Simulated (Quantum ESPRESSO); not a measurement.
# CsCaH3 (Pm-3m): how dense a q mesh, part 2 of 2

How many wavevectors do the phonons of CsCaH3 (Pm-3m) need?

Quantum ESPRESSO 7.5; DFT LDA, scalar-relativistic, plane waves, GBRV ultrasoft pseudopotentials.

So far, highest frequency (cm⁻¹): step 7 (dispersion) 1303; step 13 (q mesh 1×1×1) 1199. The relaxed cell has a = 4.466 Å (conventional setting).

### Step 16. Linear response on the mesh, q mesh 3×3×3

Linear response treats each wavevector in the unit cell, with no supercell; the 3×3×3 mesh fixes the range of the force constants to be had.

It starts from a fresh copy of the ground state of step 4.

Input file ph.in:

```
phonons
&INPUTPH
  prefix = 'x'
  outdir = './tmp'
  fildyn = 'x.dyn'
  tr2_ph = 1.0d-18
  epsil  = .true.
  ldisp  = .true.
  nq1    = 3
  nq2    = 3
  nq3    = 3
/
```

Run with:

```sh
> OMP_NUM_THREADS=1 mpirun -n 4 ph.x -nk 4 -in ph.in > ph.out
```

The job ended after 13 min (4 MPI ranks of Arm Neoverse V2, shared host; 51 min of CPU time).

This step gave:

```
lowest mode on the q mesh (acoustic ones at the zone centre apart) : 51.49 cm⁻¹
```

Frequencies (cm⁻¹) at each irreducible wavevector; negative means imaginary. Frequencies by wavevector:

| q (fractions) | star | mode 1 | mode 2 | mode 3 | mode 4 | mode 13 | mode 14 | mode 15 |
| --- | --- | --- | --- | --- | --- | --- | --- | --- |
| 0 0 0 | 1 | -4.41 | -4.41 | -4.41 | 117.1 | 1114 | 1114 | 1114 |
| 0 0 0.3333 | 6 | 51.49 | 51.49 | 68.46 | 113.8 | 1114 | 1114 | 1228 |
| 0 0.3333 0.3333 | 12 | 57.54 | 58.79 | 67.23 | 118.6 | 1113 | 1135 | 1261 |
| 0.3333 0.3333 0.3333 | 8 | 63.99 | 64.94 | 64.94 | 185.1 | 1135 | 1135 | 1283 |

### Step 17. Force constants in real space, q mesh 3×3×3

Input file q2r.in:

```
&INPUT
  fildyn = 'x.dyn'
  zasr   = 'simple'
  flfrc  = 'x.fc'
/
```

Run with:

```sh
> q2r.x < q2r.in > q2r.out
```

Wall time 0.52 s (1 thread).

### Step 18. Dispersion, q mesh 3×3×3

Input file matdyn.in:

```
&INPUT
  asr              = 'simple'
  flfrc            = 'x.fc'
  flfrq            = 'x.freq'
  flvec            = 'x.modes'
  q_in_band_form   = .true.
  q_in_cryst_coord = .true.
/
8
  0.0000000   0.0000000   0.0000000  12  ! GAMMA
  0.0000000   0.5000000   0.0000000  12  ! X
  0.5000000   0.5000000   0.0000000  12  ! M
  0.0000000   0.0000000   0.0000000  12  ! GAMMA
  0.5000000   0.5000000   0.5000000  12  ! R
  0.0000000   0.5000000   0.0000000   1  ! X
  0.5000000   0.5000000   0.5000000  12  ! R
  0.5000000   0.5000000   0.0000000   1  ! M
```

Run with:

```sh
> matdyn.x -in matdyn.in > matdyn.out
```

Wall time 0.61 s (1 thread).

Matdyn.x, sum rule simple. The phonon branches at the labelled points (cm⁻¹):

| point | branch 1 | branch 2 | branch 3 | branch 4 | branch 12 | branch 13 | branch 14 | branch 15 |
| --- | --- | --- | --- | --- | --- | --- | --- | --- |
| Γ | 0 | 0 | 0 | 117 | 680 | 1115 | 1115 | 1199 |
| halfway | 42 | 42 | 60 | 115 | 697 | 1114 | 1114 | 1218 |
| X | 60 | 60 | 75 | 112 | 713 | 1114 | 1114 | 1238 |
| halfway | 59 | 62 | 67 | 118 | 700 | 1113 | 1132 | 1261 |
| M | 59 | 64 | 64 | 122 | 708 | 1113 | 1144 | 1289 |
| halfway | 52 | 52 | 67 | 117 | 701 | 1114 | 1127 | 1236 |
| Γ | 0 | 0 | 0 | 117 | 680 | 1115 | 1115 | 1199 |
| halfway | 59 | 59 | 65 | 164 | 691 | 1128 | 1128 | 1252 |
| R | 69 | 69 | 69 | 210 | 588 | 1140 | 1140 | 1312 |
| halfway | 61 | 65 | 66 | 164 | 668 | 1129 | 1133 | 1276 |
| X | 60 | 60 | 75 | 112 | 713 | 1114 | 1114 | 1238 |
| jump to R | 69 | 69 | 69 | 210 | 588 | 1140 | 1140 | 1312 |
| halfway | 64 | 66 | 66 | 172 | 650 | 1130 | 1142 | 1297 |
| M | 59 | 64 | 64 | 122 | 708 | 1113 | 1144 | 1289 |

### Step 19. Density of states, q mesh 3×3×3

Input file matdyn.in:

```
&INPUT
  asr    = 'simple'
  flfrc  = 'x.fc'
  dos    = .true.
  fldos  = 'x.dos'
  nk1    = 10
  nk2    = 10
  nk3    = 10
  deltaE = 1.0
/
```

Run with:

```sh
> matdyn.x -in matdyn.in > matdyn.out
```

It took 15 s on 1 thread.

Read from the output:

* zero-point energy per atom: 90.11 meV
* heat capacity at 300 K: 16.43 J/(mol atoms K)
* vibrational entropy at 300 K: 21.23 J/(mol atoms K)

The phonon density of states has structure finer than the step of the table below, so its rows give means over 50 cm⁻¹, whole bins alone (the curve runs from 0 to 1312 cm⁻¹). Peaks (cm⁻¹: height): total 64.0: 0.199, 192.0: 0.0531, 480.0: 0.0502, 1120.0: 0.0881; Ca 120.0: 0.0407, 192.0: 0.0511; Cs 64.0: 0.195; H 480.0: 0.0496, 528.0: 0.0302, 696.0: 0.0401, 1120.0: 0.0868.

Tetrahedra. Table of phonon density of states by wavenumber; means over each step; values in 1/cm⁻¹/cell:

| wavenumber (cm⁻¹) | total | Ca | Cs | H |
| --- | --- | --- | --- | --- |
| 50 | 0.0586 | 0.00186 | 0.0567 | 1.0e-4 |
| 100 | 0.00989 | 0.00779 | 0.00189 | 2.1e-4 |
| 150 | 0.0270 | 0.0253 | 0.00104 | 5.9e-4 |
| 200 | 0.0245 | 0.0236 | 4.4e-4 | 4.5e-4 |
| 250 | 0 | 0 | 0 | 0 |
| 300 | 0 | 0 | 0 | 0 |
| 350 | 0 | 0 | 0 | 0 |
| 400 | 0.0137 | 3.0e-5 | 0 | 0.0137 |
| 450 | 0.0308 | 2.8e-4 | 4.1e-6 | 0.0305 |
| 500 | 0.0315 | 2.6e-4 | 5.5e-6 | 0.0313 |
| 550 | 0.0212 | 4.5e-5 | 0 | 0.0212 |
| 600 | 0.00316 | 1.1e-6 | 0 | 0.00316 |
| 650 | 0.00333 | 1.1e-5 | 0 | 0.00332 |
| 700 | 0.0160 | 1.9e-4 | 9.6e-6 | 0.0158 |
| 750 | 0 | 0 | 0 | 0 |
| 800 | 0 | 0 | 0 | 0 |
| 850 | 0 | 0 | 0 | 0 |
| 900 | 0 | 0 | 0 | 0 |
| 950 | 0 | 0 | 0 | 0 |
| 1000 | 0 | 0 | 0 | 0 |
| 1050 | 0 | 0 | 0 | 0 |
| 1100 | 0.0206 | 3.0e-4 | 0 | 0.0203 |
| 1150 | 0.0195 | 1.2e-4 | 0 | 0.0194 |
| 1200 | 0.00211 | 3.2e-5 | 0 | 0.00208 |
| 1250 | 0.0123 | 6.5e-5 | 0 | 0.0122 |

### Step 20. Side by side: q mesh 2x2x2 and q mesh 3x3x3

Worked out from the results:

| Property | Result |
| --- | --- |
| root-mean-square difference on the path | 4.6 cm⁻¹ |
| largest difference on the path | 30.1 cm⁻¹ |

The two runs side by side. Further quantities:

| quantity | q mesh 2x2x2 | q mesh 3x3x3 |
| --- | --- | --- |
| CPU time (s, shared host) | 2000 | 3100 |

### Step 21. Outcome

```yaml
space_group_after_relaxation: Pm-3m
volume_per_atom: 17.8 Å³
gap_on_the_k_mesh: 2.67 eV
highest_optical_zone_centre_mode_no_lo_to_term: 1115 cm⁻¹
lowest_optical_zone_centre_mode: 117.3 cm⁻¹
highest_mode_moved_by_the_lo_to_term: 1199 cm⁻¹
mean_high_frequency_dielectric_constant: 3.89
largest_born_charge_in_size_third_of_the_trace: 1.93 e
mean_static_dielectric_constant: 9.95
q_mesh: 3×3×3
lowest_mode_on_the_q_mesh_acoustic_ones_at_the_zone_centre_apart: 51.5 cm⁻¹
zero_point_energy_per_atom: 90.1 meV
heat_capacity_at_300_k: 16.4 J/(mol atoms K)
vibrational_entropy_at_300_k: 21.2 J/(mol atoms K)
imaginary_modes_on_the_q_mesh: none
```

On the path the q mesh 1x1x1 and the q mesh 2x2x2 part by 45.9 cm⁻¹ in the root mean square and 148 cm⁻¹ at most; the first costs 26 % of the second's CPU time. On the path the q mesh 3x3x3 and the q mesh 2x2x2 part by 4.6 cm⁻¹ in the root mean square and 30 cm⁻¹ at most; the first costs 155 % of the second's CPU time. The two densest meshes still part, so the bands between solved points are not converged. Each mesh is exact only on its own points: even meshes hold the zone-boundary points at one half, odd ones interpolate them. CsCaH3 (Pm-3m) is dynamically stable on the 3×3×3 mesh; its spectrum reaches 1312 cm⁻¹. At the LDA level the optical modes of CsCaH3 (Pm-3m) at the zone centre (no LO-TO term) run from 117 to 1115 cm⁻¹. Along axes with an odd number of divisions the mesh misses the zone-boundary points at one half, where instabilities often lie; those are only interpolated. Along the directions run, the highest mode that the macroscopic field moves lies at 1199 cm⁻¹. Lattice motion raises the mean dielectric constant from 3.888 to 9.953. Of the 12 optical modes, 9 are infrared active alone and 3 are silent. These are harmonic frequencies at zero temperature: anharmonic shifts and linewidths and thermal expansion are left out. Spin-orbit coupling is left out, which can matter for the heavy elements here. The structure comes from a database and need not be the phase that is stable at ambient conditions.

[Host names and launcher messages were left out of these logs when they were recorded.]

[Logs are printed without paths, hosts, clocks, repeated set-up lines and the standing remarks that a program may print on its own settings, such as how far it seeks lower states.]

[Hosts, paths, dates, database ids (printed as entryN), source tags and the programs' standing remarks are cut or masked in the printed files.]
